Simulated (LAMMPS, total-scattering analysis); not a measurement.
# 95SiO2-5NiO (mol %): run and scatter

Aim: the structure of 95SiO2-5NiO (mol %) at 300 K, and the X-ray and neutron patterns it would give.

Method: classical molecular dynamics (LAMMPS) with the Morse and Coulomb pair potential with partial charges (Pedone, Malavasi, Menziani, Cormack and Segre, J. Phys. Chem. B 110, 11780 (2006)). Composition: Si 32.2, Ni 1.7, O 66.1 atom %; 599 atoms.

## The run

The step of 2 fs has to resolve the fastest vibration, that of the lightest atoms and stiffest bonds. The random start is relaxed with capped moves and melted at fixed volume, so that it is forgotten as far as a few ps allow. The hottest part of the cooling also runs at fixed volume, because an open network can foam at zero pressure; below that the barostat finds the density. Long-range Coulomb forces go by PPPM, as in the potential's fit.

Contents of in.lmp:

```
# melt and quench of 95SiO2-5NiO (mol %)
units metal
atom_style charge
boundary p p p
region box block 0 20.7503 0 20.7503 0 20.7503
create_box 3 box
mass 1 28.0850   # Si
mass 2 58.6934   # Ni
mass 3 15.9990   # O
create_atoms 1 random 193 4764 NULL overlap 1.5 maxtry 2000
create_atoms 2 random 10 4771 NULL overlap 1.5 maxtry 2000
create_atoms 3 random 396 4778 NULL overlap 1.5 maxtry 2000
pair_style hybrid/overlay pedone 5.5 coul/long 8.0
pair_coeff * * coul/long
pair_coeff 1 3 pedone 0.340554 2.006700 2.100000 1   # Si-O
pair_coeff 2 3 pedone 0.029356 2.679137 2.500754 3   # Ni-O
pair_coeff 3 3 pedone 0.042395 1.379316 3.618701 22   # O-O
set type 1 charge 2.4
set type 2 charge 1.2
set type 3 charge -1.2
kspace_style pppm 1.0e-4
neigh_modify delay 0 every 1 check yes
thermo_style custom step time temp pe press density
thermo_modify norm yes
timestep 0.002
thermo 100
minimize 1e-4 1e-4 200 2000
reset_timestep 0
velocity all create 3500 4765 mom yes dist gaussian
fix lim all nve/limit 0.05
fix lan all langevin 3500 3500 0.2 4766 zero yes
thermo 500
run 1000 post no
unfix lim
unfix lan
thermo 1333
fix md all nvt temp 3500 3500 0.2
run 4000 post no
unfix md
thermo 1625
fix md all nvt temp 3500 2200 0.2
run 3250 post no
unfix md
thermo 950
fix md all npt temp 2200 300 0.2 iso 0 0 2
run 4750 post no
unfix md
thermo 1250
fix md all npt temp 300 300 0.2 iso 0 0 2
run 2500 post no
unfix md
print "== production at 300 K"
dump d all custom 200 s0.traj id type xu yu zu
dump_modify d sort id format float %.3f
thermo 100
fix md all npt temp 300 300 0.2 iso 0 0 2
run 4000 post no
unfix md
undump d
```

```console
$ lmp -in in.lmp -log none -nocite
```

```text
[a thinned log: between the lines shown up to 5 are left out unmarked, longer gaps are marked]
LAMMPS (22 Jul 2025 - Update 4)
Created orthogonal box = (0 0 0) to (20.7503 20.7503 20.7503)
Created 193 atoms
Created 10 atoms
Created 396 atoms
PPPM initialization ...
  G vector (1/distance) = 0.38692738
  grid = 24 24 24
  estimated relative force accuracy = 5.0573515e-05
   Step          Time           Temp          PotEng         Press         Density
         0   0              0             -2.4143958      463104.59      2.2940065
       100   0.2            0             -17.12381      -20261.611      2.2940065
       131   0.262          0             -17.215276     -20828.957      2.2940065
Loop time of 0.393956 s on 1 MPI rank(s) for 131 steps with 599 atoms
  Stopping criterion = energy tolerance
   Step          Time           Temp          PotEng         Press         Density
   Step          Time           Temp          PotEng         Press         Density
      5000   10             3589.6225     -16.857433      5834.8792      2.2940065
      8125   16.25          2252.039      -17.099212     -14980.775      2.2940065
      8550   17.1           2045.9082     -17.132332     -4431.1418      2.3307205
     13000   26             349.45891     -17.39037      -293.66147      2.3797079
     15000   30             297.77358     -17.398346      759.32606      2.3941783
     15500   31             293.89103     -17.39887       1777.3074      2.387529
Loop time of 5.45877 s on 1 MPI rank(s) for 2500 steps with 599 atoms
== production at 300 K (one thermo line in eight is kept)
   Step          Time           Temp          PotEng         Press         Density
     15500   31             293.89103     -17.398871      1776.9158      2.387529
     16300   32.6           304.22439     -17.398491     -2363.9437      2.3836905
     17100   34.2           303.80176     -17.400165     -573.38533      2.3897951
     17900   35.8           292.96854     -17.39924       1626.0876      2.3972708
     18700   37.4           313.61255     -17.400619     -2820.7585      2.3848926
     19500   39             298.30487     -17.400067      2574.6835      2.3764632
Loop time of 8.78101 s on 1 MPI rank(s) for 4000 steps with 599 atoms
```

Time and hardware: 49 s on 1 thread of Intel(R) Xeon(R) 6975P-C (Granite Rapids) (shared host), peak memory 0.1 GiB.

## Analysis

The totals are in Faber–Ziman form. Below 4 Å⁻¹ the partials are summed on the cell's own reciprocal vectors (from 0.31 Å⁻¹) and folded with a Gaussian of σ = 0.07 Å⁻¹; above it they are transforms of g(r) out to 10.2 Å, tapered over the last 40 %. X-rays take neutral-atom form factors, neutrons coherent lengths (Si 4.15071, Ni 10.3, O 5.8037 fm). G(r) = 4πrρ₀[g(r) − 1] carries the resolution of a Lorch-windowed transform up to 30 Å⁻¹. The patterns are simulated, not measured. The potential has fixed partial charges and no three-body term, so angles and changes of cation coordination with composition are its weak points, and some glasses come out too dense. It is averaged over 20 frames.

```
T (K)  state  density (g/cm³)  first clear X-ray maximum (Å⁻¹)  its height (X-ray)  first clear neutron maximum (Å⁻¹)  its height (neutron)  Si–O (Å)  O around Si  Ni–O (Å)  O on one former (%)      held  D over the elements, rough (10⁻⁹ m²/s)
  300  rigid            2.384                             1.68                1.55                               1.57                  1.28      1.61         3.99      1.97                  5.8  pressure                                       -
```

neutron S(Q):

```tsv
Q (Å⁻¹)	300 K
0.8	0.27
1.1	0.39
1.4	0.81
1.7	1.25
2.0	0.81
2.3	0.51
2.6	0.58
2.9	1.08
3.2	1.03
3.5	0.78
3.8	0.80
4.1	0.82
4.4	0.92
4.7	1.14
5.0	1.47
5.3	1.52
5.6	1.20
5.9	0.91
6.2	0.77
6.5	0.73
6.8	0.72
7.1	0.76
7.4	0.94
7.7	1.15
8.0	1.21
8.3	1.13
8.6	1.05
8.9	1.01
```

At 300 K the maxima of S(Q), Q in Å⁻¹ (height), are X-ray: 1.68 (1.55), 4.92 (1.48), 6.49 (0.93), 8.45 (1.20); neutron: 1.57 (1.28), 2.86 (1.11), 3.65 (0.88), 5.19 (1.56). Weak or low-Q maxima rest on few vectors and may or may not be a real pre-peak: neutron 0.49 (0.38). Its shells:

| pair | first peak (Å) | g there | first minimum (Å) | g there | neighbours | X-ray weight (f = Z) | neutron weight |
| --- | --- | --- | --- | --- | --- | --- | --- |
| Si–O | 1.61 | 19.9 | 2.06 | 0.01 | 4.0 O per Si, 1.9 Si per O | 0.45 | 0.36 |
| Ni–O | 1.97 | 5.0 | 2.72 | 0.31 | 4.2 O per Ni, 0.1 Ni per O | 0.05 | 0.05 |
| O–O | 2.61 | 5.8 | 3.04 | 0.49 | 6.3 | 0.27 | 0.52 |
| Si–Si | 3.13 | 5.3 | 3.52 | 0.05 | 3.9 | 0.19 | 0.06 |
| Si–Ni | 3.33 | 3.5 | 4.02 | 0.66 | 0.3 Ni per Si, 6.4 Si per Ni | 0.04 | 0.02 |

Bonded neighbours (only these pairs count: cutoffs Si–O 2.06 Å, Ni–O 2.72 Å): Si: 3 0.6 %, 4 99 %; Ni: 3 5.0 %, 4 75 %, 5 15 %, 6 5.0 %; O: 2 94 %, 3 5.5 %. For Ni–O g doesn't fall to zero at the cutoff, so those shares hang on where it is put. Bridging oxygens per network former of four or fewer bonds: Si: Q2 1.0 %, Q3 10 %, Q4 88 %. Oxygen by network formers bound (Si, B, P, Ge and Al count): one 5.8 %, two 94 %. O–Si–O peak at 110°, Si–O–Si peak at 152° and O–Ni–O peak at 94°. These counts come from 4 frames.

The tapered transform alone would put 1.17 at the neutron maximum of 1.57 Å⁻¹, where the reciprocal vectors give 1.28: a cut in r lowers sharp peaks, which is why the direct sum is used there.

**Reading.** The first Si–O shell holds 4.0 O at 1.61 Å, and g falls to nearly zero behind it. The first Ni–O shell holds 4.2 O at 1.97 Å. Unlike atoms are nearest: the pair functions peak at 1.61 Å (Si–O) and 2.61 Å (O–O). The ratio of these peaks, 1.62 (±0.04), compares with 1.73 for a triangle, 1.63 for a tetrahedron and 1.41 for an octahedron, and Si has 4.0 anions. The weights that differ most between the probes (X-ray, neutron): O–O 0.27 and 0.52, Si–Si 0.19 and 0.06 and Si–O 0.45 and 0.36. At 2.86 Å⁻¹ neutrons show a peak (1.11) where X-rays give 0.49: term by term, w(S − 1) with f = Z as a rough X-ray weight: O–O +1.07 against +0.55, Si–O -1.06 against -1.34 and Si–Si +0.10 against +0.32 (neutron against X-ray). The first neutron maximum, at 1.57 Å⁻¹, has Q r₁ = 2.5, far below the 7.7 of dense packing: it marks order on a period of 4.0 Å, between structural units. The quench is many orders of magnitude faster than melt spinning, so the glass is little relaxed.

[Logs are printed without paths, hosts, clocks, repeated set-up lines and the standing remarks that a program may print on its own settings, such as how far it seeks lower states.]
